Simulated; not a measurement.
**Cost against accuracy in the optics of EuH2O2 (model structure)**

Settings are changed, step by step, from a base run on EuH2O2 (model structure). The structure is a model built here, which may or may not match a known phase.

Calculated with an electronic-structure code; DFT, PBE+U, plane-wave PAW, default files, scalar-relativistic, independent-particle optical response without local fields.

Report form: the programs' logs are mostly left out.

## (1) The starting structure

The cell holds 5 atoms: 1 Eu, 2 O and 2 H. Cell: a = 3.828 Å, b = 3.828 Å, c = 32.526 Å, α = 90.0°, β = 90.0°, γ = 59.2°. All Ca replaced by Eu in a single layer of CaH2O2. Vacuum lies along c. The height across the vacuum is the one that the program set for its solve, not the one typed.

## (2) Relaxation

Spectra hang on bond lengths, so the cell is first brought to its minimum.

This step: DFT, PBE+U, plane-wave PAW, default files, scalar-relativistic, relaxation.

input.yaml

```yaml
crystal:
  lattice:
    - [3.82770108, 0.0, 0.0]
    - [1.95767359, 3.2891959, 0.0]
    - [0.0, 0.0, 20.14121473]
  atoms:
    - { symbol: Eu, position: [0.32933318, 0.33209018, 0.5], spin: 7.0 }
    - { symbol: O, position: [0.0, 0.0, 0.5598824] }
    - { symbol: O, position: [0.66142336, 0.66142336, 0.4401176] }
    - { symbol: H, position: [0.91172372, 0.08850572, 0.60830592] }
    - { symbol: H, position: [0.57291764, 0.74969964, 0.39169408] }
  periodic: [true, true, false]
magnetization:
  spin_polarized: true
kpoints:
  mp_grid: { grid: [8, 8, 1] }
scf:
  occupations: { method: fermi_dirac, width: 0.05 }
hamiltonian:
  xc: pbe
  pseudopotentials: { kind: paw }
  hubbard: [{ species: Eu, l: f, u_eff: 6 }]
output:
  forces: true
  stress: true
relax:
  f_tol: 0.02
  max_steps: 50
  cell: {}
```

Launch:

```
> dft run input.yaml --threads 4 --pin off --max-ram 8192MiB --backend cpu --events-out ev --progress --plain --runs-dir out
```

It took 84 s on 4 threads of Intel Xeon 6975P-C (Granite Rapids), shared host; peak memory 1.1 GiB; 5.2 min of CPU time.

With the open boundary the program solves in a cell lengthened to 32.5 Å along the normal; volumes below are of that cell.

The steps of the relaxation:

```csv
step,energy less that of the first step (eV),largest force component (eV/Å),volume (Å³)
1,0.0000,2.4769,409.50
2,-0.0843,2.2889,420.46
3,0.0229,3.9631,415.70
4,-0.2218,0.5078,421.19
5,-0.2333,0.1252,425.77
6,-0.2339,0.0060,428.48
7,-0.2338,0.0014,428.79
8*,-0.2480,0.0012,428.79
9,-0.2472,0.0046,431.51
10*,-0.2488,0.0043,431.51
11,-0.2483,0.0210,432.39
12,-0.2483,0.0002,432.36
13*,-0.2489,0.0001,432.36
13*,-0.2489,0.0001,432.36
```

Relaxation steps marked * repeat the geometry before them on a plane-wave basis chosen anew for their cell, so energy and pressure can jump there. Relaxation step 3 was tried and not accepted.

Forces are held to the 2 operations that the run works with; a distortion that breaks them can't arise in this run.

```csv
cell as run,before,after,change
a (Å),3.828,3.918,+2.4 %
b (Å),3.828,3.918,+2.4 %
γ (°),59.24,59.99,+1.3 %
```

The atoms that moved most (Å, along periodic axes as changes of fractional coordinates times the final cell, across vacuum about the mean position):

```csv
atom,dx,dy,dz,length
H4,0.086,-0.189,-0.022,0.209
H5,0.118,-0.171,0.022,0.209
O2,-0.084,0.113,-0.014,0.141
O3,-0.054,0.130,0.014,0.141
Eu1,-0.066,0.117,0.000,0.134
```

The relaxation ends with a largest force component of 7.7e-5 eV/Å.

## (3) Spectrum

With the density converged, the vertical transitions are summed over the zone.

This step: DFT, PBE+U, plane-wave PAW, default files, scalar-relativistic, independent-particle optical response without local fields.

input.yaml

```yaml
crystal:
  lattice:
    - [3.9179499025, -0.0256604847, 0.0]
    - [1.9817808474, 3.3798719756, 0.0]
    - [0.0, 0.0, 19.32]
  atoms:
    - { symbol: Eu, position: [0.2950841192, 0.3663392408, 0.5], spin: 7.0 }
    - { symbol: O, position: [-0.0382292852, 0.0330241293, 0.5616836109] }
    - { symbol: O, position: [0.6283992307, 0.6996526452, 0.4383163891] }
    - { symbol: H, position: [0.9617582648, 0.0330377895, 0.6117866296] }
    - { symbol: H, position: [0.6283855705, 0.6996650952, 0.3882133704] }
magnetization:
  spin_polarized: true
kpoints:
  mp_grid: { grid: [8, 8, 1] }
scf:
  occupations: { method: gaussian, width: 0.02 }
hamiltonian:
  xc: pbe
  pseudopotentials: { kind: paw }
  hubbard: [{ species: Eu, l: f, u_eff: 6 }]
output:
  optics:
    e_range: [0, 12]
    de: 0.05
    sigma: 0.1
    nscf_kmesh: { grid: [12, 12, 1] }
    bands: { spectra_wanted_up_to: 12 }
```

Elapsed: 51 s, on 4 threads; peak memory 2.2 GiB.

Read-outs, printed or worked out from the files:

```
magnetization                                         : 7 μB
absolute magnetization                                : 7.099 μB
site moments                                          : 6.769, -0.01095, -0.01095, 3.14e-4, 3.14e-4 μB
static polarisability along x                         : 0.9007 Å
onset (0.5 % absorbance, or the direct gap if higher) : 3.565 eV
strongest absorbance peak                             : 11.23 eV
peak absorbance                                       : 9.139 %
least direct gap on the mesh                          : 1.236 eV
bands summed                                          : 61
spectra valid up to                                   : 16.50 eV
program's estimate of the k-sum error in Im epsilon   : 0.13 %
electrons in the f-sum                                : 14.23
```

The absorbance of the free sheet, E ∥ x or y has structure finer than the step of the table below, so its rows give means over 0.25 eV, whole bins alone (the curve runs from 0 to 12 eV). Peaks (eV: height): 4.200: 2.55, 7.950: 5.70, 11.250: 9.10, 11.700: 7.75.

The absorbance of the free sheet, E ∥ x or y by photon energy; means over each step:

```csv
photon energy (eV),"absorbance of the free sheet, E ∥ x or y (%)"
0.75,0
1.00,0.00132
1.25,0.0646
1.50,0.0800
1.75,0.0564
2.00,0.0686
2.25,0.0907
2.50,0.0993
2.75,0.109
3.00,0.112
3.25,0.126
3.50,0.349
3.75,1.01
4.00,2.18
4.25,2.49
4.50,2.13
4.75,1.99
5.00,1.85
5.25,1.79
5.50,1.63
5.75,1.51
6.00,1.46
6.25,1.79
6.50,2.16
6.75,2.98
7.00,3.73
7.25,4.05
7.50,4.10
7.75,4.87
8.00,5.48
8.25,4.69
8.50,3.72
8.75,3.29
9.00,3.18
9.25,3.55
9.50,3.72
9.75,4.15
10.00,5.20
10.25,5.03
10.50,6.12
10.75,6.29
11.00,7.85
11.25,8.71
11.50,6.86
11.75,7.05
```

## (4) Sum at the mesh points, 11×11×1

Without k·p interpolation the sum runs over the mesh points alone, as most programs do it; it is cheaper and noisier.

Edit input.yaml of step 3 so:

```diff
@@ -26,3 +26,4 @@
     sigma: 0.1
-    nscf_kmesh: { grid: [12, 12, 1] }
+    nscf_kmesh: { grid: [11, 11, 1] }
+    kdotp_interpolation: "off"
     bands: { spectra_wanted_up_to: 12 }
```

Run time: 26 s. Hardware: 4 threads; peak memory 1.5 GiB; 100 s of CPU time.

Read-outs, printed or worked out from the files:

- static polarisability along x: 0.9005 Å
- spectra valid up to: 16.51 eV
- electrons in the f-sum: 14.24

The sum runs over mesh points 0.17 Å⁻¹ apart with no interpolation, so peaks are partly noise of the mesh and static values carry its error.

The absorbance of the free sheet has structure finer than the step of the table below, so its rows give means over 0.5 eV, whole bins alone (the curve runs from 0 to 12 eV). Peaks (eV: height): base run 4.20: 2.55, 7.95: 5.70, 11.25: 9.10, 11.70: 7.75; sum at the mesh points, 11×11×1 4.10: 2.75, 8.00: 5.94, 11.15: 8.95.

The runs together. Table of absorbance of the free sheet by photon energy; means over each step:

```csv
photon energy (eV),base run (%),"sum at the mesh points, 11×11×1 (%)"
0.5,0,0
1.0,0.00930,0.0102
1.5,0.0781,0.0724
2.0,0.0697,0.0689
2.5,0.0996,0.103
3.0,0.114,0.128
3.5,0.417,0.423
4.0,2.01,1.98
4.5,2.19,2.14
5.0,1.85,1.93
5.5,1.64,1.70
6.0,1.51,1.37
6.5,2.28,2.23
7.0,3.63,3.69
7.5,4.25,4.34
8.0,5.27,5.11
8.5,3.79,3.96
9.0,3.27,3.19
9.5,3.72,3.83
10.0,4.92,4.82
10.5,5.85,5.91
11.0,7.81,7.77
11.5,7.44,7.36
```

The static polarisability stays at 0.901 Å and the least direct gap stays at 1.24 eV, in 52 % of the base run's time.

## (5) Scissors of 0.8 eV

A scissors shift moves all empty bands up rigidly, as a cheap stand-in for the quasiparticle correction.

Edit input.yaml of step 4 so:

```diff
@@ -26,4 +26,4 @@
     sigma: 0.1
-    nscf_kmesh: { grid: [11, 11, 1] }
-    kdotp_interpolation: "off"
+    scissors: 0.8
+    nscf_kmesh: { grid: [12, 12, 1] }
     bands: { spectra_wanted_up_to: 12 }
```

Wall time 48 s (4 threads); peak memory 2.1 GiB; 3.1 min of CPU time.

Numbers from this step:

* static polarisability along x: 0.8137 Å
* onset (0.5 % absorbance, or the direct gap if higher): 4.342 eV
* least direct gap on the mesh: 2.036 eV
* bands summed: 57
* spectra valid up to: 16.26 eV
* program's estimate of the k-sum error in Im epsilon: 0.14 %
* electrons in the f-sum: 13.77

The absorbance of the free sheet has structure finer than the step of the table below, so its rows give means over 0.5 eV, whole bins alone (the curve runs from 0 to 12 eV). Peaks (eV: height): base run 4.20: 2.55, 7.95: 5.70, 11.25: 9.10, 11.70: 7.75; scissors of 0.8 eV 5.00: 3.02, 8.75: 6.23.

The runs together. Absorbance of the free sheet against photon energy; means over each step:

```csv
photon energy (eV),base run (%),scissors of 0.8 eV (%)
0.5,0,0
1.0,0.00930,0
1.5,0.0781,0
2.0,0.0697,0.0760
2.5,0.0996,0.0928
3.0,0.114,0.116
3.5,0.417,0.138
4.0,2.01,0.158
4.5,2.19,1.12
5.0,1.85,2.85
5.5,1.64,2.33
6.0,1.51,2.05
6.5,2.28,1.75
7.0,3.63,1.91
7.5,4.25,3.13
8.0,5.27,4.40
8.5,3.79,5.16
9.0,3.27,5.30
9.5,3.72,3.67
10.0,4.92,3.76
10.5,5.85,4.46
11.0,7.81,5.63
11.5,7.44,6.86
```

The static polarisability goes from 0.901 to 0.814 Å, the least direct gap goes from 1.24 to 2.04 eV and the onset goes from 3.56 to 4.34 eV, at about the same cost.

## (6) One more variant

In this try the input is made faulty on purpose, to show what that does.

Edit input.yaml of step 5 so:

```diff
@@ -17,2 +17,3 @@
   occupations: { method: gaussian, width: 0.02 }
+  max_iter: 60
 hamiltonian:
@@ -20,3 +21,3 @@
   pseudopotentials: { kind: paw }
-  hubbard: [{ species: Eu, l: f, u_eff: 6 }]
+  hubbard: { sites: [{ species: H, l: g, u_eff: 30.0 }] }
 output:
@@ -26,3 +27,2 @@
     sigma: 0.1
-    scissors: 0.8
     nscf_kmesh: { grid: [12, 12, 1] }
```

Run time: 0.02 s. Hardware: 4 threads; peak memory 0.03 GiB.

The run ended with an error.

The program's message: “Error: YAML parse error: error: line 22 column 12: hamiltonian.hubbard: unknown variant `g`, expected one of `s`, `p`, `d`, `f`”

The change that led to it: hamiltonian.hubbard.

The cure is to go back to the base run's input.

## (7) Functional r2SCAN

r2SCAN is a meta-GGA; through the kinetic-energy density it tends to open gaps somewhat over a GGA.

This step: DFT, r2SCAN+U, plane-wave PAW, default files, scalar-relativistic, independent-particle optical response without local fields.

Edit input.yaml of step 6 so:

```diff
@@ -17,7 +17,6 @@
   occupations: { method: gaussian, width: 0.02 }
-  max_iter: 60
 hamiltonian:
-  xc: pbe
+  xc: r2scan
   pseudopotentials: { kind: paw }
-  hubbard: { sites: [{ species: H, l: g, u_eff: 30.0 }] }
+  hubbard: [{ species: Eu, l: f, u_eff: 6 }]
 output:
```

Elapsed: 98 s, on 4 threads; peak memory 2.9 GiB.

This step gave:

```
absolute magnetization                                : 7.135 μB
site moments                                          : 6.809, -0.01522, -0.01522, 2.81e-4, 2.81e-4 μB
static polarisability along x                         : 0.7775 Å
onset (0.5 % absorbance, or the direct gap if higher) : 3.953 eV
strongest absorbance peak                             : 11.85 eV
peak absorbance                                       : 7.845 %
least direct gap on the mesh                          : 1.774 eV
bands summed                                          : 60
spectra valid up to                                   : 16.65 eV
program's estimate of the k-sum error in Im epsilon   : 0.13 %
electrons in the f-sum                                : 14.41
```

The absorbance of the free sheet has structure finer than the step of the table below, so its rows give means over 0.5 eV, whole bins alone (the curve runs from 0 to 12 eV). Peaks (eV: height): base run 4.20: 2.55, 7.95: 5.70, 11.25: 9.10, 11.70: 7.75; functional r2SCAN 4.75: 2.49, 8.55: 5.74, 11.85: 7.85.

The runs together. Table of absorbance of the free sheet by photon energy; means over each step:

```csv
photon energy (eV),base run (%),functional r2SCAN (%)
0.5,0,0
1.0,0.00930,0
1.5,0.0781,0.00382
2.0,0.0697,0.0649
2.5,0.0996,0.0545
3.0,0.114,0.0924
3.5,0.417,0.111
4.0,2.01,0.585
4.5,2.19,1.73
5.0,1.85,2.14
5.5,1.64,1.81
6.0,1.51,1.53
6.5,2.28,1.60
7.0,3.63,2.18
7.5,4.25,3.35
8.0,5.27,4.21
8.5,3.79,5.33
9.0,3.27,4.07
9.5,3.72,3.21
10.0,4.92,3.35
10.5,5.85,3.97
11.0,7.81,5.04
11.5,7.44,6.26
```

The static polarisability goes from 0.901 to 0.778 Å, the least direct gap goes from 1.24 to 1.77 eV and the onset goes from 3.56 to 3.95 eV, at 1.9 times the base run's time.

## (8) Coarser mesh, 8×8×1

A change of the response mesh tests the sum over the zone.

This step: DFT, PBE+U, plane-wave PAW, default files, scalar-relativistic, independent-particle optical response without local fields.

Edit input.yaml of step 7 so:

```diff
@@ -18,3 +18,3 @@
 hamiltonian:
-  xc: r2scan
+  xc: pbe
   pseudopotentials: { kind: paw }
@@ -26,3 +26,3 @@
     sigma: 0.1
-    nscf_kmesh: { grid: [12, 12, 1] }
+    nscf_kmesh: { grid: [8, 8, 1] }
     bands: { spectra_wanted_up_to: 12 }
```

Run time: 35 s. Hardware: 4 threads; peak memory 1.7 GiB; 2.2 min of CPU time.

This step gave:

```
absolute magnetization                                : 7.099 μB
site moments                                          : 6.769, -0.01095, -0.01095, 3.14e-4, 3.14e-4 μB
static polarisability along x                         : 0.9009 Å
onset (0.5 % absorbance, or the direct gap if higher) : 3.565 eV
strongest absorbance peak                             : 11.23 eV
peak absorbance                                       : 9.132 %
least direct gap on the mesh                          : 1.236 eV
bands summed                                          : 61
spectra valid up to                                   : 16.50 eV
program's estimate of the k-sum error in Im epsilon   : 0.14 %
electrons in the f-sum                                : 14.23
```

The absorbance of the free sheet has structure finer than the step of the table below, so its rows give means over 0.25 eV, whole bins alone (the curve runs from 0 to 12 eV). Peaks (eV: height): base run 4.200: 2.55, 7.950: 5.70, 11.250: 9.10, 11.700: 7.75; coarser mesh, 8×8×1 4.200: 2.56, 7.950: 5.70, 11.250: 9.09, 11.700: 7.75.

The runs together. Absorbance of the free sheet against photon energy; means over each step:

```csv
photon energy (eV),base run (%),"coarser mesh, 8×8×1 (%)"
0.75,0,0
1.00,0.00132,0.00133
1.25,0.0646,0.0646
1.50,0.0800,0.0799
1.75,0.0564,0.0564
2.00,0.0686,0.0685
2.25,0.0907,0.0907
2.50,0.0993,0.0993
2.75,0.109,0.109
3.00,0.112,0.112
3.25,0.126,0.126
3.50,0.349,0.349
3.75,1.01,1.01
4.00,2.18,2.18
4.25,2.49,2.49
4.50,2.13,2.13
4.75,1.99,2.00
5.00,1.85,1.85
5.25,1.79,1.79
5.50,1.63,1.63
5.75,1.51,1.51
6.00,1.46,1.46
6.25,1.79,1.79
6.50,2.16,2.16
6.75,2.98,2.98
7.00,3.73,3.73
7.25,4.05,4.05
7.50,4.10,4.09
7.75,4.87,4.88
8.00,5.48,5.48
8.25,4.69,4.70
8.50,3.72,3.72
8.75,3.29,3.29
9.00,3.18,3.19
9.25,3.55,3.56
9.50,3.72,3.72
9.75,4.15,4.14
10.00,5.20,5.21
10.25,5.03,5.04
10.50,6.12,6.12
10.75,6.29,6.28
11.00,7.85,7.85
11.25,8.71,8.71
11.50,6.86,6.85
11.75,7.05,7.05
```

The static polarisability stays at 0.901 Å, the least direct gap stays at 1.24 eV and the onset stays at 3.56 eV, in 68 % of the base run's time.

## (9) The ladder

Missteps, static runs and runs along another axis are left out of this table.

Times are for 4 threads of Intel Xeon 6975P-C (Granite Rapids), shared host. The runs compared:

```csv
no.,run,least direct gap on the mesh (eV),static polarisability along x (Å),time,memory (GiB)
1,spectrum,1.236,0.9007,51 s,2.2
2,"sum at the mesh points, 11×11×1 (k not converged)",1.236,0.9005,26 s,1.5
3,scissors of 0.8 eV,2.036,0.8137,48 s,2.1
4,functional r2SCAN,1.774,0.7775,98 s,2.9
5,"coarser mesh, 8×8×1",1.236,0.9009,35 s,1.7
```

## (10) Outcome

```
static polarisability along x                         : 0.901 Å
onset (0.5 % absorbance, or the direct gap if higher) : 3.56 eV
strongest absorbance peak                             : 11.2 eV
peak absorbance                                       : 9.14 %
```

The static polarisability, missteps apart, moves most in “functional r2SCAN” (-14 %) and “scissors of 0.8 eV” (-10 %). It changes by under 1 % in “sum at the mesh points, 11×11×1” and “coarser mesh, 8×8×1”. The absorbance passes 0.5 % only at 3.56 eV, 2.33 eV above the least direct gap: the lowest transitions are weak or forbidden for this polarisation, or few states take part. Across the runs of step 9 the least direct gap on the mesh runs from 1.24 eV (spectrum) to 2.04 eV (scissors of 0.8 eV), while the wall time spans a factor of 3.7. Excitons and phonon-assisted transitions are missing, and so are local fields. In the base run ε includes the program's bounded estimate of what the bands above those summed add. Spin-orbit coupling is left out although heavy atoms are present. The magnetic state comes from one start and need not be the lowest. In the base run the cell is 19.3 Å high, and the in-plane polarisability is (ε − 1) times that height over 4π; a run in another cell uses its own height.

[Logs are printed without paths, hosts, clocks, repeated set-up lines and the standing remarks that a program may print on its own settings, such as how far it seeks lower states.]

[Hosts, paths, dates, database ids (printed as entryN), source tags and the programs' standing remarks are cut or masked in the printed files.]
